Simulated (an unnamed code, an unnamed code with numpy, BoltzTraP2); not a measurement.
# Strain and the band edges of AgCl, part 2 of 2

Wanted: volume and shear deformation potentials of AgCl, with elastic constants from the same runs. The cell was relaxed beforehand at this level; its volume lies 13.1 % under that of the starting entry.

unnamed code; DFT LDA, scalar-relativistic, plane waves, PAW.

So far. Step 7 (Strained cell: along z, -0.5 %): The run ends at a pressure of 0.40 GPa. Step 8 (Strained cell: shear along [111], +0.5 %): The run ends at a pressure of 0.02 GPa.

### Step 9. Strained cell: shear along [111], -0.5 %

The opposite sign, so that central differences cancel the even orders.

The cell differs from the one that the last finished run ended in (α 89.4 → 90.6°, β 89.4 → 90.6°, γ 89.4 → 90.6°).

input.yaml

```yaml
crystal:
  lattice:
    - [3.2770693797, -0.0163853469, -0.0163853469]
    - [-0.0163853469, 3.2770693797, -0.0163853469]
    - [-0.0163853469, -0.0163853469, 3.2770693797]
  atoms:
    - { symbol: Ag, position: [0.0, 0.0, 0.0] }
    - { symbol: Cl, position: [0.5, 0.5, 0.5] }
kpoints:
  mp_grid: { grid: [8, 8, 8] }
hamiltonian:
  xc: lda
scf:
  occupations: { method: gaussian, width: 0.01 }
  n_extra_bands: 7
output:
  forces: true
  stress: true
  eigenvalues: true
  eigenstates:
    kpoints: [[0.0, 0.0, 0.0], [0.0, 0.0, 0.5], [0.0, 0.5, 0.0], [0.5, 0.0, 0.0]]
  write_potential: true
  volumetric_format: npy
```

Run with:

```
dft run input.yaml --threads 2 --pin off --max-ram 5120MiB --backend cpu --events-out ev --progress --plain --runs-dir out
```

Numbers of over 12 decimals in the logs are rounded to 6 here.

Output:

```text
[...]
Crystal: 2 atoms, lattice volume = 35.190 Å³
Basis set: ecut = 420 eV, 715 PW (Γ)
Bands: 20, of which v1, the nominal top of the filled ones, is band 13 counted from 1 (12 counted from 0)
Symmetry: 12 space group operations
[...]
k-points: 65 of 512
[...]
k-point 0: bands = [... 9 lower, 8.4860, 8.6436, 8.7244, 8.7244, 11.0637, 19.6655, 19.6655, 25.0646, ... 3 higher]
  k-point 1: bands = [... 9 lower, 8.2149, 8.4892, 9.2779, 9.2820, 11.9050, 19.6103, 19.8615, 23.7263, ... 3 higher]
  k-point 2: bands = [... 9 lower, 8.3399, 8.5156, 9.9336, 9.9669, 13.1822, 19.4687, 19.4913, 22.0114, ... 3 higher]
  k-point 64: bands = [... 9 lower, 8.9241, 10.4775, 10.4775, 10.5595, 14.6595, 14.6595, 14.8077, 17.8013, ... 3 higher]
[key lines of the parts left out:]
SCF converged after 7 iterations
Free energy (F): -8502.675349 eV
Fermi energy:    10.898827 eV
P = ⅓ Tr σ = 0.0166 GPa (0.166 kbar)
```

Run time: 1.7 s. Hardware: 2 threads of Arm Neoverse V2, shared host; peak memory 0.31 GiB; 3.1 s of CPU time.

From the run's Fermi level; bands 1 to 13 are filled. Levels at the listed points:

```
 k1   k2   k3  band 11 (eV)  band 12 (eV)  band 13 (eV)  band 14 (eV)  band 15 (eV)  band 16 (eV)
  0    0    0        -2.255        -2.175        -2.175        0.1649         8.767         8.767
  0    0  0.5        -1.935       -0.2441       -0.1652         4.484         5.781         8.346
  0  0.5    0        -1.935       -0.2441       -0.1652         4.484         5.781         8.346
0.5    0    0        -1.935       -0.2441       -0.1652         4.484         5.781         8.346
```

The run ends at a pressure of 0.02 GPa.

### Step 10. Deformation potentials

Levels of different cells share no zero. Differences between bands need none; single edges are taken against the potential at the nuclei and a deep semicore band.

This step: DFT LDA, scalar-relativistic, plane waves, PAW (unnamed code with numpy post-processing).

Numbers from this step:

```yaml
bulk_modulus: 78.5 GPa
conduction_volume_potential: -4.518 eV, from the deepest semicore band
valence_volume_potential: -3.428 eV, from the deepest semicore band
c11: 115.9 GPa
c12: 59.6 GPa
c44: -13.6 GPa
effective_acoustic_potentials: 4.52 eV, electrons, as the scattering model takes them: the volume part, with a shear part where a uniaxial potential or b and d were obtained; below cubic symmetry the r.m.s. over the strain directions that were run, each counted once
volume_deformation_potential_of_the_gap: -1.09 eV, dE_gap/dlnV
pressure_coefficient_of_the_gap: 13.9 meV/GPa
```

Central differences at +-0.005; hydro per unit volume strain; trig: xy = yz = xz; mean over a degenerate set; potential at the nuclei: smooth potential under a Gaussian of 0.2 Å, mean over atoms; neither reference gives absolute potentials. Deformation, by row:

```
strain        band  point  kx (Å⁻¹)  ky (Å⁻¹)  kz (Å⁻¹)  dE/d(strain), from the electrostatic potential at the nuclei (eV)  the same from the deepest semicore band (eV)  lowest branch less the mean (eV)  highest branch less the mean (eV)
 hydro  conduction      Γ         0         0         0                                                              -4.46                                        -4.518                                 -                                  -
 hydro     valence      X         0         0    -0.959                                                              -3.37                                        -3.428                                 0                                  0
    zz  conduction      Γ         0         0         0                                                             -4.457                                        -4.518                                 -                                  -
    zz     valence      X         0         0    -0.959                                                             -2.284                                        -2.345                                 0                                  0
    zz     valence      X         0    -0.959         0                                                             -3.909                                         -3.97                            -0.835                              0.835
  trig  conduction      Γ         0         0         0                                                             -0.008                                        -0.012                                 -                                  -
  trig     valence      X         0         0    -0.959                                                              0.007                                         0.003                            -7.736                              7.736
```

One per cent more volume, by uniform scaling, moves the gap of 0.37 eV by -11 meV.

### Step 11. Results

| Item | Value |
| --- | --- |
| bulk modulus | 78.5 GPa |
| conduction volume potential | -4.518 eV, from the deepest semicore band |
| valence volume potential | -3.428 eV, from the deepest semicore band |
| C11 | 115.9 GPa |
| C12 | 59.6 GPa |
| C44 | -13.6 GPa |
| effective acoustic potentials | 4.52 eV, electrons, as the scattering model takes them: the volume part, with a shear part where a uniaxial potential or b and d were obtained; below cubic symmetry the r.m.s. over the strain directions that were run, each counted once |
| volume deformation potential of the gap | -1.09 eV, dE_gap/dlnV |
| pressure coefficient of the gap | 13.9 meV/GPa |

The gap changes by -1.09 eV per unit of uniform volume strain, and by 14 meV per GPa of hydrostatic pressure. Uniform shrinking of the cell opens the gap. Differences between bands need no reference. Shifts of a single edge depend on the reference, and neither one used here is absolute. Spin–orbit coupling is left out, which can shift and split bands of the heavier elements. An elastic constant combination is negative: this structure is mechanically unstable.

[Launcher and loader lines and one remark on files are left out of these logs.]

[Logs are printed without paths, hosts, clocks, repeated set-up lines and the standing remarks that a program may print on its own settings, such as how far it seeks lower states.]

[Hosts, paths, dates, database ids (printed as entryN), source tags and the programs' standing remarks are cut or masked in the printed files.]
